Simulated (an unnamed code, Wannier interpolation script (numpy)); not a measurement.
## LiPb: Hall response under strain

How sensitive is the Hall response of LiPb to the lattice?

Program: the unnamed code. Level of theory: LDA, plane waves, spinors with spin–orbit coupling; Wannier interpolation. Results are calculated unless marked as measured.

Report form: the programs' logs are mostly left out.

The database entry behind the starting cell is an old determination (1941), so it need not match the best structure at ambient conditions.

**1. The structure**

It takes space group Pm-3m (No. 221, cubic). The conventional cell has a = 3.522 Å, b = 3.522 Å, c = 3.522 Å, α = 90.00°, β = 90.00°, γ = 90.00°. Li has 8 Pb at 3.05 Å nearest. Nearest to Pb lie 8 Li at 3.05 Å. Farther neighbours are not listed.

The cell is taken from the Crystallography Open Database. 

**2. Self-consistent run, the unnamed code**

Without spin–orbit coupling the spin Hall conductivity of a non-magnetic crystal vanishes, so the run uses two-component states. It also sets the energy scale for the windows of the Wannier step. A path through the zone is solved too, as a test for the model.

input.yaml

```yaml
crystal:
  lattice:
    - [3.522, 0.0, 0.0]
    - [0.0, 3.522, 0.0]
    - [0.0, 0.0, 3.522]
  atoms:
    - { symbol: Li, position: [0.5, 0.5, 0.5] }
    - { symbol: Pb, position: [0.0, 0.0, 0.0] }
kpoints:
  mp_grid: { grid: [6, 6, 6] }
  band_path:
    path:
      - [0.0, 0.0, 0.0]
      - [0.0, 0.5, 0.0]
      - [0.5, 0.5, 0.0]
      - [0.0, 0.0, 0.0]
      - [0.5, 0.5, 0.5]
      - [0.0, 0.5, 0.0]
    npoints: 15
scf:
  occupations: { method: fermi_dirac, width: 0.05 }
  n_extra_bands: 13
  max_iter: 120
hamiltonian:
  xc: lda
magnetization:
  noncollinear: true
  spin_orbit: true
output:
  write_bands: true
  eigenvalues: true
checkpoint:
  write: ck
```

Run with:

```console
$ dft run input.yaml --threads 4 --pin off --max-ram 9216MiB --backend cpu --events-out ev --progress --plain --runs-dir out
```

Elapsed: 3.9 s, on 4 threads of Intel Xeon Platinum 8488C (Sapphire Rapids), shared host; peak memory 0.49 GiB.

Numbers from this step:

```
Fermi energy : 7.892 eV
```

The run, held to time reversal, converged; its Fermi energy lies at 7.89 eV on this program's zero.

**3. The Wannier set**

The dense sums are done on a tight-binding model made from this coarse mesh. The frozen window covers the Fermi energy, where the model has to be best; the outer window reaches high to give the trial orbitals states to project on.

Trial orbitals: Li 2s, Li 2p, Pb 6s and Pb 6p (16 spinor functions). The windows are counted from the Fermi energy of the run before: outer to 31.8 eV above it, frozen to 3.0 eV.

input.yaml, the sections that differ from step 2:

```yaml
kpoints:
  mp_grid: { grid: [6, 6, 6] }
checkpoint:
  read: ck
output:
  wannier:
    kmesh: [4, 4, 4]
    projections:
      - { species: Li, l: s, shell: 2 }
      - { species: Li, l: p, shell: 2 }
      - { species: Pb, l: s, shell: 6 }
      - { species: Pb, l: p, shell: 6 }
    seedname: w
    disentanglement: { window: [-2.57, 39.73], frozen_window: [-2.57, 10.89] }
# crystal, scf, hamiltonian, magnetization: as in step 2
```

It took 8.7 s on 4 threads; peak memory 0.68 GiB.

The run warns that some states missed the solver's threshold; the test on the path below shows whether that reached the model.

The run wrote the overlaps, projections and energies for the next step.

**4. Berry-phase sums**

The spin Berry curvature peaks sharply where spin–orbit coupling splits states near the Fermi energy, so the sum is repeated on finer meshes, and a temperature smooths the occupation step.

A script picks the subspace from the projections, lowers the spread by a short descent, and takes spin and orbital operators from the orthonormalised projections. Pairs of states closer than 0.02 eV are damped in the spin and orbital sums (the key broadening serves the optics alone). Meshes are rounded to multiples of the Wannier mesh, and the results are averaged over the point group, which imposes its zeros and equalities. The tops of the windows are set anew from the energies on the Wannier mesh. 

berry.in

```
seed = w
model = projections
fermi_energy = 7.89177
temperature = 300
threads = 4
electrons = 5
meshes = 28 28 28  60 60 60  88 88 88
reduce_mesh = true
outer_window = -2.57 39.01
frozen_window = -2.57 10.89
subspace_iterations = 15
spread_steps = 150
start = atomic
broadening = 0.05
bands_file = bands.tsv
path = 0 0 0  0 0.5 0  0.5 0.5 0  0 0 0  0.5 0.5 0.5  0 0.5 0
check_window = 1.5
```

Run with:

```console
$ python berry.py berry.in
```

Run time: 10 s. Hardware: 4 threads; peak memory 0.22 GiB.

The model misses the run's bands near the Fermi energy by more than 50 meV r.m.s. or 400 meV, so its sums are not taken as properties.

Read from the output:

* least singular value of the projections: 0.1642
* miss along the path near the Fermi energy, r.m.s.: 0.1333 eV
* miss along the path near the Fermi energy, largest: 0.3799 eV

**5. SCF on spinors, the unnamed code**

The cell is changed (axial strain +0.040, counted from the unstrained cell), and the chain is run anew.

The cell differs from the one that the last finished run ended in (a 3.522 → 3.454 Å, b 3.522 → 3.454 Å, c 3.522 → 3.663 Å).

input.yaml, the sections that differ from step 3:

```yaml
crystal:
  lattice:
    - [3.45360514, 0.0, 0.0]
    - [0.0, 3.45360514, 0.0]
    - [0.0, 0.0, 3.66288]
  atoms:
    - { symbol: Li, position: [0.5, 0.5, 0.5] }
    - { symbol: Pb, position: [0.0, 0.0, 0.0] }
kpoints:
  mp_grid: { grid: [6, 6, 6] }
  band_path:
    path:
      - [0.0, 0.0, 0.0]
      - [0.0, 0.5, 0.0]
      - [0.5, 0.5, 0.0]
      - [0.0, 0.0, 0.0]
      - [0.0, 0.0, 0.5]
      - [0.0, 0.5, 0.5]
    npoints: 15
output:
  write_bands: true
  eigenvalues: true
checkpoint:
  write: ck
# scf, hamiltonian, magnetization: as in step 3
```

Run with:

```console
$ dft run input.yaml --threads 4 --pin off --max-ram 9216MiB --backend cpu --events-out ev --progress --plain --runs-dir out
```

It took 3.3 s on 4 threads; peak memory 0.52 GiB.

Numbers from this step:

```
Fermi energy : 7.980 eV
```

The run, held to time reversal, converged; its Fermi energy lies at 7.98 eV on this program's zero.

**6. Overlaps and projections**

The Wannier step is made anew for this run.

Trial orbitals: Li 2s, Li 2p, Pb 6s and Pb 6p (16 spinor functions). The windows are counted from the Fermi energy of the run before: outer to 31.8 eV above it, frozen to 3.0 eV.

input.yaml, the sections that differ from step 5:

```yaml
kpoints:
  mp_grid: { grid: [6, 6, 6] }
checkpoint:
  read: ck
output:
  wannier:
    kmesh: [4, 4, 4]
    projections:
      - { species: Li, l: s, shell: 2 }
      - { species: Li, l: p, shell: 2 }
      - { species: Pb, l: s, shell: 6 }
      - { species: Pb, l: p, shell: 6 }
    seedname: w
    disentanglement: { window: [-2.59, 39.82], frozen_window: [-2.59, 10.98] }
# crystal, scf, hamiltonian, magnetization: as in step 5
```

Run time: 12 s. Hardware: 4 threads; peak memory 0.7 GiB; 40 s of CPU time.

The run warns that some states missed the solver's threshold; the test on the path below shows whether that reached the model.

The run wrote the overlaps, projections and energies for the next step.

**7. Berry-phase sums**

The script again builds its own model from the overlaps and sums it.

berry.in

```
seed = w
model = projections
fermi_energy = 7.98030
temperature = 300
threads = 4
electrons = 5
meshes = 28 28 28  60 60 60  88 88 88
reduce_mesh = true
outer_window = -2.59 39.53
frozen_window = -2.59 10.98
subspace_iterations = 15
spread_steps = 150
start = atomic
broadening = 0.1
bands_file = bands.tsv
path = 0 0 0  0 0.5 0  0.5 0.5 0  0 0 0  0 0 0.5  0 0.5 0.5
check_window = 1.5
```

Run with:

```console
$ python berry.py berry.in
```

Elapsed: 17 s, on 4 threads; peak memory 0.22 GiB.

The model misses the run's bands near the Fermi energy by more than 50 meV r.m.s. or 400 meV, so its sums are not taken as properties.

Numbers from this step:

```
least singular value of the projections            : 0.1640
miss along the path near the Fermi energy, r.m.s.  : 0.1052 eV
miss along the path near the Fermi energy, largest : 0.3353 eV
```

**8. SCF on spinors, the unnamed code**

The cell is changed (volume strain -0.060, counted from the unstrained cell), and the chain is run anew.

The cell differs from the one that the last finished run ended in (c 3.663 → 3.450 Å; other edges change by under 0.2 %).

input.yaml, the sections that differ from step 6:

```yaml
crystal:
  lattice:
    - [3.45010227, 0.0, 0.0]
    - [0.0, 3.45010227, 0.0]
    - [0.0, 0.0, 3.45010227]
  atoms:
    - { symbol: Li, position: [0.5, 0.5, 0.5] }
    - { symbol: Pb, position: [0.0, 0.0, 0.0] }
kpoints:
  mp_grid: { grid: [6, 6, 6] }
  band_path:
    path:
      - [0.0, 0.0, 0.0]
      - [0.0, 0.5, 0.0]
      - [0.5, 0.5, 0.0]
      - [0.0, 0.0, 0.0]
      - [0.5, 0.5, 0.5]
      - [0.0, 0.5, 0.0]
    npoints: 15
output:
  write_bands: true
  eigenvalues: true
checkpoint:
  write: ck
# scf, hamiltonian, magnetization: as in step 6
```

Run with:

```console
$ dft run input.yaml --threads 4 --pin off --max-ram 9216MiB --backend cpu --events-out ev --progress --plain --runs-dir out
```

It took 3.8 s on 4 threads; peak memory 0.49 GiB.

This step gave:

| Item | Value |
| --- | --- |
| Fermi energy | 8.620 eV |

The run, held to time reversal, converged; its Fermi energy lies at 8.62 eV on this program's zero.

**9. Wannier functions**

Trial orbitals: Li 2s, Li 2p, Pb 6s and Pb 6p (16 spinor functions). The windows are counted from the Fermi energy of the run before: outer to 33.2 eV above it, frozen to 3.0 eV.

input.yaml, the sections that differ from step 8:

```yaml
kpoints:
  mp_grid: { grid: [6, 6, 6] }
checkpoint:
  read: ck
output:
  wannier:
    kmesh: [4, 4, 4]
    projections:
      - { species: Li, l: s, shell: 2 }
      - { species: Li, l: p, shell: 2 }
      - { species: Pb, l: s, shell: 6 }
      - { species: Pb, l: p, shell: 6 }
    seedname: w
    disentanglement:
      window: [-2.16, 41.8]
      frozen_window: [-2.16, 11.62]
      conv_tol: 1.0e-07
      mix: 0.5
    minimise: true
    conv_tol: 1.0e-05
    max_iter: 1500
    write_tb: true
# crystal, scf, hamiltonian, magnetization: as in step 8
```

Wall time 8.5 s (4 threads); peak memory 0.68 GiB; 27 s of CPU time.

Numbers from this step:

| Property | Result |
| --- | --- |
| gauge-invariant spread | 18.64 Å² |
| total spread | 24.44 Å² |
| line searches of the spread | 38 |
| subspace iterations | 83 |
| mean miss of frozen states between mesh points | 0.1094 eV |

The run warns that some states missed the solver's threshold; the test on the path below shows whether that reached the model.

**10. Sums over the zone**

berry.in

```
seed = w
model = projections
fermi_energy = 8.62004
temperature = 300
threads = 4
electrons = 5
meshes = 28 28 28  60 60 60  92 92 92
reduce_mesh = true
outer_window = -2.16 41.44
frozen_window = -2.16 11.62
subspace_iterations = 15
spread_steps = 150
start = atomic
broadening = 0.1
bands_file = bands.tsv
path = 0 0 0  0 0.5 0  0.5 0.5 0  0 0 0  0.5 0.5 0.5  0 0.5 0
check_window = 1.5
```

Run with:

```console
$ python berry.py berry.in
```

The job ended after 10 s (4 threads; peak memory 0.22 GiB; 33 s of CPU time).

The model misses the run's bands near the Fermi energy by more than 50 meV r.m.s. or 400 meV, so its sums are not taken as properties.

This step gave:

```yaml
least_singular_value_of_the_projections: 0.1463
miss_along_the_path_near_the_fermi_energy_r_m_s: 0.1432 eV
miss_along_the_path_near_the_fermi_energy_largest: 0.3886 eV
```

**11. Summary of results**

| Property | Result |
| --- | --- |
| comparison | none obtained |

**Reading.** Fewer than two runs gave values that stand (unstrained: the model missed its limits, axial strain +0.040: the model missed its limits and volume strain -0.060: the model missed its limits), so the series gives no comparison.

[Logs and program files are shortened in this print: banners, set-up blocks, solver, clock and traceback lines can be left out without a mark of their own.]

[Logs are printed without paths, hosts, clocks, repeated set-up lines and the standing remarks that a program may print on its own settings, such as how far it seeks lower states.]

[Hosts, paths, dates, database ids (printed as entryN), source tags and the programs' standing remarks are cut or masked in the printed files.]

[Where a cell is said to come from a database of computed structures, the database is the Materials Project.]

[Lattice constants of own cells that a recipe calls measured were typed without a cited source.]
